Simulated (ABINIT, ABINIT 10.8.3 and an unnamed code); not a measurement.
# Excitons of Mg3ZnO4 (Pm-3m): kernels and approximations

Aim: the absorption spectrum of Mg3ZnO4 (Pm-3m) with electron-hole interaction, and what each part of the kernel does.

Method: PBEsol and many-body steps on it, plane waves, in ABINIT 10.8.3 and the unnamed code.

## (1) Starting point

It takes space group Pm-3m (No. 221, cubic). The conventional cell has a = 4.280 Å, b = 4.280 Å, c = 4.280 Å, α = 90.00°, β = 90.00°, γ = 90.00°. Mg has 6 O at 2.14 Å nearest. Nearest to Zn lie 6 O at 2.14 Å. O has 2 Zn at 2.14 Å and 4 Mg at 2.14 Å nearest. O has 6 Mg at 2.14 Å nearest. Farther neighbours and most contacts between anions are not listed.

Coordinates:

```cif
data_structure
_symmetry_space_group_name_H-M 'P 1'
_symmetry_Int_Tables_number 1
_cell_length_a 4.2801
_cell_length_b 4.2801
_cell_length_c 4.2801
_cell_angle_alpha 90.000
_cell_angle_beta 90.000
_cell_angle_gamma 90.000
_cell_volume 78.41
loop_
_atom_site_label
_atom_site_type_symbol
_atom_site_fract_x
_atom_site_fract_y
_atom_site_fract_z
_atom_site_occupancy
Mg1 Mg 0.00000 0.50000 0.50000 1
Mg2 Mg 0.50000 0.00000 0.50000 1
Mg3 Mg 0.50000 0.50000 0.00000 1
Zn4 Zn 0.00000 0.00000 0.00000 1
O5 O 0.50000 0.00000 0.00000 1
O6 O 0.50000 0.50000 0.50000 1
O7 O 0.00000 0.00000 0.50000 1
O8 O 0.00000 0.50000 0.00000 1
```

The cell and positions are those that the Materials Project relaxed with its own functionals (PBE, PBE+U or r2SCAN), kept fixed.

## (2) Empty states on the mesh, 2×2×2 mesh, 81 bands

This step: ABINIT 10.8.3; DFT, PBEsol, plane waves, norm-conserving pseudopotentials.

The sums over transitions need many empty states on a uniform mesh; this step solves for them.

run.abi reads:

```
acell 3*1.0 Angstrom
rprim 
  4.280077750000 0.000000000000 0.000000000000
  0.000000000000 4.280077750000 0.000000000000
  0.000000000000 0.000000000000 4.280077750000
ntypat 3
znucl 12 30 8
natom 8
typat 1 1 1 2 3 3 3 3
xred 
  0.000000000000 0.500000000000 0.500000000000
  0.500000000000 0.000000000000 0.500000000000
  0.500000000000 0.500000000000 0.000000000000
  0.000000000000 0.000000000000 0.000000000000
  0.500000000000 0.000000000000 0.000000000000
  0.500000000000 0.500000000000 0.500000000000
  0.000000000000 0.000000000000 0.500000000000
  0.000000000000 0.500000000000 0.000000000000
pp_dirpath "pseudos"
pseudos "Mg.upf, Zn.upf, O.upf"
ecut 38
ngkpt 2 2 2
nshiftk 1
shiftk 0 0 0
kptopt 1
chksymbreak 0
iscf -2
irdden 1
istwfk *1
nband 81
nbdbuf 6
tolwfr 1e-09
nstep 60
prtvol 0
indata_prefix "in"
outdata_prefix "out"
tmpdata_prefix "tmp"
```

Started as:

```console
$ OMP_NUM_THREADS=1 mpirun -n 4 abinit run.abi > log
```

Numbers of over 12 decimals in the logs are rounded to 6 here.

The program printed:

```text
.Version 10.8.3 of ABINIT. v10.8.2 released Aug 2026.

 Symmetries : space group Pm -3 m (#221); Bravais cP (primitive cubic)
[... echo of the input left out ...]
== DATASET  1 ==================================================================
-   mpi_nproc: 4, omp_nthreads: 1 (-1 if OMP is not activated)

--- !DatasetInfo
iteration_state: {dtset: 1, }
dimensions: {natom: 8, nkpt: 4, mband: 81, nsppol: 1, nspinor: 1, nspden: 1, mpw: 5912, }
cutoff_energies: {ecut:  38.0, pawecutdg:  -1.0, }
[...]
1.08824    1.13711    1.24706    1.24706    1.27449    1.27449    1.27449    1.33843
   1.33843    1.33843    1.37600    1.37600    1.37600    1.49190    1.49944    1.50062
   1.50520
 prteigrs : prtvol=0 or 1, do not print more k-points.

== END DATASET(S) ==============================================================
================================================================================

 -outvars: echo values of variables after computation  --------
            nband          81
             nkpt           4
          spgroup         221
 [... the other variables as echoed above ...]

 Calculation completed.
```

Wall time 17 s (4 MPI ranks of Arm Neoverse V1, shared host); peak memory 0.32 GiB; 68 s of CPU time.

This step gave:

```yaml
gap: 2.095 eV
k_of_the_valence_top: 0.5, 0.5, 0.5
k_of_the_conduction_bottom: 0, 0, 0
least_direct_gap: 3.092 eV
k_points_computed: 4
lowest_point_of_the_top_converged_band_above_the_valence_top: 28.87 eV
```

On this mesh the gap is 2.095 eV.

The density comes from a self-consistent run that is not shown.

## (3) Screening, 2×2×2 mesh, 75 bands, screening to 98 eV

The RPA dielectric matrix is built and inverted for each q.

This step: RPA screening on PBEsol, plane waves, norm-conserving pseudopotentials.

Edit run.abi of step 2 so:

```diff
@@ -26,10 +26,11 @@
 chksymbreak 0
-iscf -2
-irdden 1
 istwfk *1
-nband 81
-nbdbuf 6
-tolwfr 1e-09
-nstep 60
-prtvol 0
+occopt 1
+irdwfk 1
+optdriver 3
+nband 75
+ecuteps 3.6
+inclvkb 2
+awtr 1
+symchi 1
 indata_prefix "in"
```

The program printed:

```text
.Version 10.8.3 of ABINIT. v10.8.2 released Aug 2026.

 Symmetries : space group Pm -3 m (#221); Bravais cP (primitive cubic)
[... echo of the input left out ...]
== DATASET  1 ==================================================================
-   mpi_nproc: 4, omp_nthreads: 1 (-1 if OMP is not activated)

--- !DatasetInfo
iteration_state: {dtset: 1, }
dimensions: {natom: 8, nkpt: 4, mband: 75, nsppol: 1, nspinor: 1, nspden: 1, mpw: 5912, }
cutoff_energies: {ecut:  38.0, pawecutdg:  -1.0, }
[...]
--------------------------------------------------------------------------------
[... chi0 elements left out ...]
 For q-point:  0.000010 0.000020 0.000030
  dielectric constant =   4.4220
  dielectric constant without local fields =   4.6149

  Average fulfillment of the sum rule on Im[epsilon] for q-point    1 :     20.05  [%]
[... wings left out ...]
  q-point number  2        q = ( 0.500000, 0.000000, 0.000000) [r.l.u.]
--------------------------------------------------------------------------------
[... chi0 elements left out ...]
  Average fulfillment of the sum rule on Im[epsilon] for q-point    2 :     25.94  [%]

 [... 2 further q-points ...]
```

Run time: 14 s. Hardware: 4 MPI ranks; peak memory 0.86 GiB; 54 s of CPU time.

Numbers from this step:

```
ε∞ with local fields, on this mesh, along the program's q direction : 4.422
the same without local fields                                       : 4.615
plasma frequency                                                    : 36.07 eV
plane waves in the screening matrix                                 : 171
```

Local fields lower ε∞ by 4 %. On a Γ-centred mesh this coarse the value itself is usually too large, while a short band sum pulls it down.

## (4) Self-energy, 2×2×2 mesh, 75 bands, screening to 98 eV

The self-energy is evaluated for the states that the input lists, and the levels follow from it, in one-shot runs by the linearised quasiparticle equation.

This step: G0W0 on PBEsol, plane waves, norm-conserving pseudopotentials.

Edit run.abi of step 3 so:

```diff
@@ -29,8 +29,17 @@
 irdwfk 1
-optdriver 3
+optdriver 4
 nband 75
+gwcalctyp 0
+ecutsigx 38
+symsigma 1
+nkptgw 2
+kptgw 
+  0.5000000000 0.5000000000 0.5000000000
+  0.0000000000 0.0000000000 0.0000000000
+bdgw 
+  36 40
+  35 39
 ecuteps 3.6
-inclvkb 2
-awtr 1
-symchi 1
+irdscr 1
+ppmodel 1
 indata_prefix "in"
```

The program printed:

```text
.Version 10.8.3 of ABINIT. v10.8.2 released Aug 2026.

 Symmetries : space group Pm -3 m (#221); Bravais cP (primitive cubic)
[... echo of the input left out ...]
== DATASET  1 ==================================================================
-   mpi_nproc: 4, omp_nthreads: 1 (-1 if OMP is not activated)

--- !DatasetInfo
iteration_state: {dtset: 1, }
dimensions: {natom: 8, nkpt: 4, mband: 75, nsppol: 1, nspinor: 1, nspden: 1, mpw: 5912, }
cutoff_energies: {ecut:  38.0, pawecutdg:  -1.0, }
[...]
Band     E0 <VxcDFT>   SigX SigC(E0)      Z dSigC/dE  Sig(E)    E-E0       E
[...]
38   7.452 -14.463  -9.739  -2.863   0.840  -0.191 -12.900   1.563   9.015
       39  11.166 -13.026  -7.383  -3.418   0.851  -0.176 -11.133   1.893  13.059

== END DATASET(S) ==============================================================
================================================================================

 -outvars: echo values of variables after computation  --------
           etotal      0.0000000000E+00
            nband          75
             nkpt           4
          spgroup         221
 [... the other variables as echoed above ...]

 Calculation completed.
```

The job ended after 5.3 s (4 MPI ranks; peak memory 0.75 GiB; 21 s of CPU time).

This step gave:

- G0W0 gap on the points computed: 4.002 eV
- starting gap on the mesh: 2.095 eV
- k of the valence top: 0.5, 0.5, 0.5
- k of the conduction bottom: 0, 0, 0
- least direct G0W0 gap on the computed points: 4.908 eV

The gap on the mesh goes from 2.10 eV to 4.00 eV, a correction of +1.91 eV.

The gap opens by 1.907 eV; the next steps shift the empty bands rigidly by 1.907 eV. The least direct G0W0 gap is 4.908 eV, so this shift leaves the direct transitions +0.09 eV off.

## (5) Excitons

Optical absorption needs the electron-hole interaction, solved here in a basis of vertical transitions on the mesh.

This step: Bethe-Salpeter equation on PBEsol with a scissors shift, plane waves, norm-conserving pseudopotentials.

Edit run.abi of step 4 so:

```diff
@@ -29,17 +29,17 @@
 irdwfk 1
-optdriver 4
-nband 75
-gwcalctyp 0
-ecutsigx 38
-symsigma 1
-nkptgw 2
-kptgw 
-  0.5000000000 0.5000000000 0.5000000000
-  0.0000000000 0.0000000000 0.0000000000
-bdgw 
-  36 40
-  35 39
+optdriver 99
+bs_calctype 1
+mbpt_sciss 1.907 eV
+bs_loband 24
+nband 41
+bs_exchange_term 1
+bs_coulomb_term 11
+bs_coupling 0
+bs_algorithm 1
+bs_freq_mesh 0 11 0.1 eV
+zcut 0.15 eV
 ecuteps 3.6
+ecutwfn 19
+inclvkb 2
 irdscr 1
-ppmodel 1
 indata_prefix "in"
```

The program printed:

```text
.Version 10.8.3 of ABINIT. v10.8.2 released Aug 2026.

 Symmetries : space group Pm -3 m (#221); Bravais cP (primitive cubic)
[... echo of the input left out ...]
== DATASET  1 ==================================================================
-   mpi_nproc: 4, omp_nthreads: 1 (-1 if OMP is not activated)

--- !DatasetInfo
iteration_state: {dtset: 1, }
dimensions: {natom: 8, nkpt: 4, mband: 41, nsppol: 1, nspinor: 1, nspden: 1, mpw: 2176, }
cutoff_energies: {ecut:  19.0, pawecutdg:  -1.0, }
electrons: {nelect:   7.40000000E+01, charge:   0.00000000E+00, occopt:   1.00000000E+00, tsmear:   1.00000000E-02, }

 Exciton: Calculation of dielectric properties by solving the Bethe-Salpeter equation
 in frequency domain and reciprocal space on a transitions basis set.
 Based on a program developed by L. Reining, V. Olevano, F. Sottile,
 S. Albrecht, and G. Onida. Incorporated in ABINIT by M. Giantomassi.

.Using double precision arithmetic ; gwpc =  8

[... cell and pseudopotentials left out ...]
--------------------------------------------------------------------------------

 ==== K-mesh for the wavefunctions ====
 Number of points in the irreducible wedge :     4
[... list of points left out ...]
 Together with 48 symmetry operations and time-reversal symmetry
 yields     8 points in the full Brillouin Zone.

 ==== Q-mesh for the screening function ====
 Number of points in the irreducible wedge :     4
[... list of points left out ...]
 Together with 48 symmetry operations and time-reversal symmetry
 yields     8 points in the full Brillouin Zone.

 vcoul_init : cutoff-mode = AUXILIARY_FUNCTION
 q-points for optical limit:   1
     1)      0.000010    0.000020    0.000030
 setmesh: FFT mesh size selected  =    24x   24x   24
          total number of points  =        13824

 ==== Fundamental parameters for the solution of the Bethe-Salpeter equation: ====
 Algorithm: Direct diagonalization.
 Dimension of the v, W matrices,  npweps  = 171
 Cutoff for the wavefunctions,    npwwfn  = 2103
 Number of k-points in the IBZ,   nkibz   = 4
 Highest empty band included,     nband   = 41
 === Spin UP ===
 Number of resonant transitions          448
 Lowest occupied state                   24
 Highest occupied state                  37
 Lowest unoccupied state                 38
 Highest unoccupied state                41
 Minimum frequency [eV]           Emin    =   0.00
 Maximum frequency [eV]           Emax    =  11.00
 Frequency step [eV]              dE      =   0.10
 Lorentzian broadening [eV]       eta     =   0.15
 RPA L0 with KS energies and KS wavefunctions
 Scissors operator energy [eV] =          1.91
 Local fields effects (v term) included
 Excitonic effects (W term) included
 Full W_GG' included
 W is read from an external SCR file
 Resonant-only calculation (Hermitian case)

 Calculating epsilon_Macro(q-->0,w), along the following directions:
 q = (  1.287273  0.000000  0.000000) [r.l.u.]
 q = (  0.000000  1.287273  0.000000) [r.l.u.]
 q = (  0.000000  0.000000  1.287273) [r.l.u.]
 q = (  1.287273  0.000000  0.000000) [r.l.u.]
 q = (  0.000000  1.287273  0.000000) [r.l.u.]
 q = (  0.000000  0.000000  1.287273) [r.l.u.]
 Number of electrons calculated from density =   73.7160; Expected =   74.0000
 average of density, n =  0.139319
 r_s =    1.1966
 omega_plasma =   36.0048 [eV]

. Writing resonant excitonic Hamiltonian on file out_BSR; file size=   0.00 [Gb].
 Direct diagonalization of the resonant excitonic Hamiltonian, Matrix size= 448
. Using LAPACK sequential version.
 Excitonic eigenvalues in eV up to n=   32
   4.03522   4.03531   4.03537   5.27020   5.27027   5.27051   5.45372   5.45389
   5.45398   6.91499   6.91528   6.91557   7.00955   7.01056   7.01101   7.26919
   7.26922   7.59900   7.59900   7.60617   7.60657   7.60700   7.70579   7.70615
   7.70622   7.72854   7.72923   7.73001   7.81003   7.81040   7.81064   8.01021

 First excitonic eigenvalue=    4.04 [eV]
 Last  excitonic eigenvalue=   15.82 [eV]

 GW  direct gap       5.00  0.00 [eV]
 EXC direct gap       4.04  0.00 [eV]
 EXC binding energy   0.96  0.00 [eV]

 Excitonic eigenvalues up to the GW energy gap [eV]
  1 (  4.04  0.00)
  2 (  4.04  0.00)
  3 (  4.04  0.00)

 Macroscopic dielectric function:
 omega [eV] <KS_RPA_nlf>  <GW_RPA_nlf>  <BSE>
   0.0000   3.5215   0.0000   2.8179   0.0000   3.2955   0.0000
   0.1000   3.5229   0.0043   2.8183   0.0012   3.2964   0.0025
   0.2000   3.5271   0.0085   2.8195   0.0024   3.2989   0.0051
   0.3000   3.5342   0.0129   2.8215   0.0036   3.3031   0.0077
   0.4000   3.5442   0.0175   2.8243   0.0049   3.3091   0.0103
   0.5000   3.5573   0.0222   2.8280   0.0061   3.3168   0.0130
   0.6000   3.5736   0.0272   2.8324   0.0074   3.3263   0.0157
   0.7000   3.5933   0.0325   2.8378   0.0087   3.3377   0.0186
   0.8000   3.6166   0.0382   2.8440   0.0100   3.3510   0.0216
   0.9000   3.6439   0.0444   2.8511   0.0114   3.3664   0.0248

 Writing KS-RPA macroscopic dielectric function without local fields to file: out_RPA_NLF_MDF
 Writing GW-RPA macroscopic dielectric function without local fields to file: out_GW_NLF_MDF
 Writing EXC Macroscopic dielectric function to file: out_EXC_MDF

== END DATASET(S) ==============================================================
================================================================================

 -outvars: echo values of variables after computation  --------
           etotal      0.0000000000E+00
            nband          41
             nkpt           4
          spgroup         221
 [... the other variables as echoed above ...]

 Calculation completed.
```

Run time: 12 s. Hardware: 4 MPI ranks; peak memory 0.39 GiB.

Numbers from this step:

* direct gap of the transition levels: 4.999 eV
* transitions in the window: 448
* first strong exciton (over a fiftieth of the strongest listed): 4.035 eV
* lowest state: 4.035 eV
* binding of the lowest state below the direct gap: 0.9635 eV
* Coulomb term of one mesh cell: 1.080 eV

The binding is 0.89 times the screened Coulomb term of one mesh cell (1.08 eV), so it is not shown settled.

The lowest state lies at 4.035 eV, 0.964 eV under the direct gap.

Lines within 3 meV are set at the lowest of them, and the highest group, which the list may cut short, is left out. Exciton lines, with heights relative to the strongest:

| position (eV) | lines merged | oscillator strength, relative |
| --- | --- | --- |
| 4.035 | 3 | 100 |
| 5.270 | 3 | 0.0 |
| 5.454 | 3 | 12 |
| 6.915 | 3 | 46 |
| 7.010 | 3 | 0.0 |

The ε₂ has structure finer than the step of the table below, so its rows give means over 0.5 eV, whole bins alone (the curve runs from 0 to 10.9 eV). Peaks (eV: height): BSE 4.00: 13.4, 6.90: 6.77, 8.00: 7.70, 8.60: 6.84; no electron-hole interaction 5.00: 11.4, 8.00: 4.66, 9.50: 8.50; Kohn-Sham, no shift 3.10: 11.4, 6.10: 4.62, 7.60: 8.54, 10.80: 3.11.

Mean over the three Cartesian directions of q; broadening 0.15 eV; transition window only. Limits: finite bands, cutoff and mesh; d shell near the gap, gap tends to lie low; coarse k mesh; exciton not shown settled in the k mesh. The ε₂ by photon energy; means over each step:

```
photon energy (eV)     BSE  no electron-hole interaction  Kohn-Sham, no shift
               0.5  0.0131                       0.00614               0.0225
               1.0  0.0284                        0.0129               0.0522
               1.5  0.0493                        0.0210                0.104
               2.0  0.0830                        0.0319                0.234
               2.5   0.150                        0.0482                0.864
               3.0   0.331                        0.0757                 6.56
               3.5    1.35                         0.132                 2.03
               4.0    8.49                         0.292                0.531
               4.5    1.91                          1.28                 1.08
               5.0   0.664                          6.92                0.389
               5.5    1.28                          1.32                0.525
               6.0   0.504                         0.565                 2.81
               6.5    1.32                          1.04                 1.39
               7.0    4.17                         0.357                 2.89
               7.5    2.36                         0.698                 6.12
               8.0    5.62                          2.95                 5.44
               8.5    5.76                          1.34                 1.93
               9.0    1.86                          3.37                 1.87
               9.5   0.624                          6.43                 2.14
              10.0    1.17                          4.88                 1.52
              10.5    1.42                          1.63                 1.56
```

[end of part 1 of 3]

[Paths, hosts, dates, memory and timing lines, banners, echoed tables and standing remarks are left out of the program output.]

[Logs are printed without paths, hosts, clocks, repeated set-up lines and the standing remarks that a program may print on its own settings, such as how far it seeks lower states.]

[Runs of the session that timed out or met a known fault of the program may be left out.]

[Hosts, paths, dates, database ids (printed as entryN), source tags and the programs' standing remarks are cut or masked in the printed files.]

[G0W0 gaps are taken among the corrected bands and points alone; a level outside them can change the order at an edge.]

[Where the unnamed code stands beside ABINIT at settings called matched, ABINIT's density can come from a denser mesh and the files from another edition; pairs whose starting gaps differed by over 0.03 eV were left out, so agreement reads better than it is.]
